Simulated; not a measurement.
# YSi2 with a Si vacancy: unfolded bands, part 2 of 2

Wanted: the spectral function A(k,E) of YSi2 with a Si vacancy along the parent's path.

DFT, PBEsol, plane-wave PAW, default files, scalar-relativistic.

So far. Step 2 (The host crystal): Forces of up to 0.13 eV/Å remain, so this geometry is not at rest at this level. At -2.3 GPa the cell is away from the equilibrium volume of this level: left free, it would shrink.

## (4) Effective bands (continued)

Maxima picked by a test of local sharpness, so broad peaks and shoulders can be missing; peaks within 0.45 eV of a curve's cut are left out. Valence peaks, by row, the first 40 of 52 rows:

```
photon energy (eV)  binding energy (eV)  height (% of the maximum within 13 eV)  main shell  its share (%)
              21.2                 10.3                                    16.5        Y 4d          68.84
              21.2                  9.6                                   18.84        Y 4d           76.6
              21.2                 8.55                                   17.26        Y 4d          79.01
              21.2                 8.05                                   18.16        Y 4d          78.95
              21.2                  6.9                                   10.65        Y 4d          76.96
              21.2                  5.9                                   14.86        Y 4d          75.34
              21.2                  3.5                                   47.17        Y 4d          85.18
              21.2                    2                                     100        Y 4d          93.98
              21.2                  1.4                                   88.89        Y 4d          95.76
                60                 22.6                                   947.3        Y 4p          98.03
                60                10.35                                   71.17       Si 3s          81.14
                60                  9.7                                   62.17       Si 3s           74.3
                60                 8.55                                   51.13       Si 3s          65.71
                60                 8.05                                   54.01       Si 3s          61.78
                60                  6.9                                   34.46       Si 3s          54.35
                60                 5.95                                   51.43       Si 3p          55.98
                60                  4.4                                   93.27       Si 3p          84.72
                60                 3.55                                   99.43       Si 3p          85.84
                60                  2.2                                     100       Si 3p          76.46
                60                  0.3                                   55.13       Si 3p          49.39
               600                 22.6                                    2946        Y 4p          99.62
               600                10.35                                   69.36       Si 3s          80.56
               600                  9.7                                   60.39       Si 3s          74.02
               600                  8.6                                   48.27       Si 3s          67.56
               600                 8.05                                   49.61       Si 3s           65.1
               600                  6.9                                    29.6       Si 3s          61.23
               600                 5.95                                    39.2       Si 3s          49.67
               600                 4.35                                   58.75       Si 3p          52.73
               600                 3.55                                   68.13       Si 3p          49.34
               600                  2.1                                     100        Y 4d          63.23
               600                  0.5                                   68.55        Y 4d          62.92
              1487                 22.6                                    5966        Y 4p          99.82
              1487                10.35                                     100       Si 3s          86.86
              1487                  9.7                                   83.12       Si 3s           83.6
              1487                  8.6                                   63.72       Si 3s          79.54
              1487                 8.05                                   64.19       Si 3s          78.19
              1487                  6.9                                    37.2       Si 3s          75.71
              1487                 5.95                                   45.58       Si 3s          66.39
              1487                 3.55                                   56.82        Y 4d          41.44
              1487                  2.1                                   84.84        Y 4d          64.37
```

The intensity has structure finer than the step of the table below, so its rows give means over 1 eV, whole bins alone (the curve runs from -24.5 to 1.38 eV). Peaks (eV: height): Y L-beta2 -1.7: 100.0; Si K-beta -3.7: 99.9; Si K-beta, E along x -2.3: 117; Si K-beta, E along y -2.3: 116; Si K-beta, E along z -4.3: 102.

Shapes are the site's partial DOS without matrix elements, which overweights lines from ligand s bands. Intensity against emission energy less the core level's binding energy, zero at the Fermi level; means over each step; values in % of the unpolarised maximum:

```
emission energy less the core level's binding energy (eV)  Y L-beta2  Si K-beta  Si K-beta, E along x  Si K-beta, E along y  Si K-beta, E along z  Si L2,3
                                                      -24      0.602      0.603                 0.634                 0.634                 0.541  0.00774
                                                      -23       1.17       5.70                  6.05                  6.05                  4.99     2.29
                                                      -22       1.06       3.19                  3.41                  3.43                  2.74    0.466
                                                      -21      0.668      0.472                 0.492                 0.493                 0.431  0.00780
                                                      -20      0.616      0.284                 0.288                 0.288                 0.275  0.00721
                                                      -19      0.658      0.253                 0.251                 0.252                 0.255  0.00815
                                                      -18      0.744      0.262                 0.257                 0.257                 0.272  0.00987
                                                      -17      0.869      0.293                 0.283                 0.283                 0.312   0.0125
                                                      -16       1.05      0.345                 0.329                 0.329                 0.376   0.0167
                                                      -15       1.31      0.424                 0.398                 0.398                 0.476   0.0238
                                                      -14       1.71      0.554                 0.509                 0.509                 0.642   0.0377
                                                      -13       2.45      0.800                 0.714                 0.713                 0.971   0.0738
                                                      -12       4.18       1.66                  1.40                  1.40                  2.18     4.21
                                                      -11       8.93       6.57                  5.20                  5.19                  9.33     51.2
                                                      -10       15.9       14.2                  11.0                  11.0                  20.7     81.2
                                                       -9       18.9       16.5                  13.0                  13.0                  23.5     53.2
                                                       -8       19.1       20.0                  14.7                  14.6                  30.8     46.3
                                                       -7       18.5       20.3                  15.7                  15.8                  29.5     28.4
                                                       -6       21.4       31.6                  25.2                  25.1                  44.5     28.4
                                                       -5       30.8       54.4                  49.5                  49.3                  64.3     12.7
                                                       -4       49.1       95.8                  96.4                  96.5                  94.5     11.8
                                                       -3       71.6       87.5                   105                   105                  52.2     9.13
                                                       -2       96.5       79.3                   102                   102                  33.1     10.2
                                                       -1       88.3       43.7                  50.5                  50.9                  29.4     13.0
                                                        0       51.9       21.3                  21.6                  22.5                  18.6     15.3
```

Sums over each group's atoms; left-over states aren't shared out by site. Site centres, by row:

```
group  element  shell  occupied states  centre of occupied part (eV)  centre up to the window's top (eV)
    Y        Y     5s             3.07                        -6.926                              -3.585
    Y        Y     4p            46.87                        -22.61                              -22.61
    Y        Y     4d            18.71                        -3.179                             -0.8842
   Si       Si     3s            18.43                        -7.833                               -6.29
   Si       Si     3p            42.82                        -4.333                              -3.287
```

Window up to 2.5 eV. Shell moments, by row:

```
element  shell  occupied states an atom  centre of occupied part (eV)  rms width of occupied part (eV)  centre up to the window's top (eV)  rms width up to the window's top (eV)
     Si     3s                    1.228                        -7.833                            3.337                               -6.29                                  4.583
     Si     3p                    2.854                        -4.333                            3.523                              -3.287                                  3.866
      Y     5s                   0.3838                        -6.926                            4.082                              -3.585                                  5.308
      Y     4p                    5.859                        -22.61                          0.09783                              -22.61                                0.09783
      Y    5p*                    0.261                         -3.81                             3.31                             -0.4047                                  3.335
      Y     4d                    2.339                        -3.179                            2.987                             -0.8842                                  3.228
```

The spectra weight each projected shell by its atomic cross section (Dirac–Hartree–Slater) and angular factor, for linear light with the analyser at 30° from the polarisation. Broadening, on top of any smearing of the DOS itself: a Gaussian of 0.3 eV and a Lorentzian of 0.1 eV plus 0 times the binding energy (full widths), Fermi edge at 20 K. Curves are cut 10 eV under the photon energy, above any shell that the free atom's threshold puts out of reach, or at the lower edge of the window: 11.2 eV at 21.2 eV, 24.6 eV at 60 eV, 24.6 eV at 600 eV, 24.6 eV at 1486.7 eV and 24.6 eV at 5950 eV. A star in tables and legends marks shells that hold the states left over by the projection (0.8 % of the filled ones), a stand-in for orbitals that the files don't project on. Dipole terms alone, which is rough above 3 keV; no background, satellites or final-state effects.

How the area divides among the shells (%):

```
shell  21.2 eV  60 eV  600 eV  1486.7 eV  5950 eV
Si 3s      4.1   19.7    10.4        9.3     10.1
Si 3p      7.3   33.4     7.2        2.6      0.6
 Y 4p      0.0   40.9    70.8       82.0     86.5
 Y 4d     88.1    5.4    11.0        5.4      1.3
```

The largest force component on a free atom is 0.031 eV/Å, a little over the usual target of 0.03 eV/Å. At the Fermi level the DOS is 10.35 states/eV a cell, and on the broadened curves Si 3p holds 38 % of the total there.

## (5) Outcome

```yaml
least_gap_of_the_main_run_on_its_meshes_and_path: under 0.05 eV or none
weight_of_the_stored_levels_near_the_edges_6_ev_each_way_at_most_held_by_levels_of_under_half_a_state: 55 %, in 26.4 levels a point
strongest_listed_peak_within_13_ev_of_the_zero_at_1486p7_ev: 10.3 eV binding, mostly Si 3s
strongest_listed_peak_within_13_ev_of_the_zero_at_21p2_ev: 2.0 eV binding, mostly Y 4d
y_4d_centre_of_the_filled_part: -3.18 eV (2.3 states an atom)
```

In words: In YSi2 with a Si vacancy, 11 % of the unfolded weight of the stored levels near the edges (6 eV each way at most) lies in levels of weight 0.8 or more, which follow one band of the small cell, and 55 % in levels under 0.5 (counting the strongest levels, 40 or so a point); close or degenerate levels can share a band's weight without a visible splitting, and the cell has no clear gap on its mesh. At 21.2 eV the valence spectrum has its highest listed peaks within 10.8 eV at 1.4 eV (Y 4d), 2.0 eV (Y 4d) and 3.5 eV (Y 4d). At 1486.7 eV the valence spectrum has its highest listed peaks within 13 eV at 0.3 eV (Y 4d), 1.4 eV (Y 4d), 2.1 eV (Y 4d), 9.7 eV (Si 3s) and 10.3 eV (Si 3s), and the deeper Y 4p line at 22.6 eV is higher still (without the spin–orbit splitting that a measurement shows). The shell named is the one with most of the intensity, cross sections included, not always the one with most states there. The structure comes from a computed Materials Project entry, not from a measurement. Point labels of the unfolded spectra are those of the small cell's ideal zone; band tables of other cells use their own zones, and a strained cell shifts the points a little. One cell of 23 atoms and one direction of each star were sampled; over many such cells the split levels would merge into broadened bands.

Wall times of the underlying runs (PBEsol, cutoff 420 eV), all on 2 threads of Arm Neoverse V2, shared host:

| run | formula | atoms | k-mesh | wall time |
| --- | --- | --- | --- | --- |
| SCF | YSi2 | 6 | 6×6×4 | 3.3 s |
| relaxation of atoms | Y8Si15 | 23 | 4×4×4 | 3.6 min |
| SCF, states at listed k-points and DOS | Y8Si15 | 23 | 4×4×4 | 4.3 min |

[Logs are printed without paths, hosts, clocks, repeated set-up lines and the standing remarks that a program may print on its own settings, such as how far it seeks lower states.]

[Hosts, paths, dates, database ids (printed as entryN), source tags and the programs' standing remarks are cut or masked in the printed files.]

[Maps of the electrostatic potential energy from the program leave out the sawtooth potential of an applied field or a dipole correction, so their vacuum need not be flat; work functions include it.]
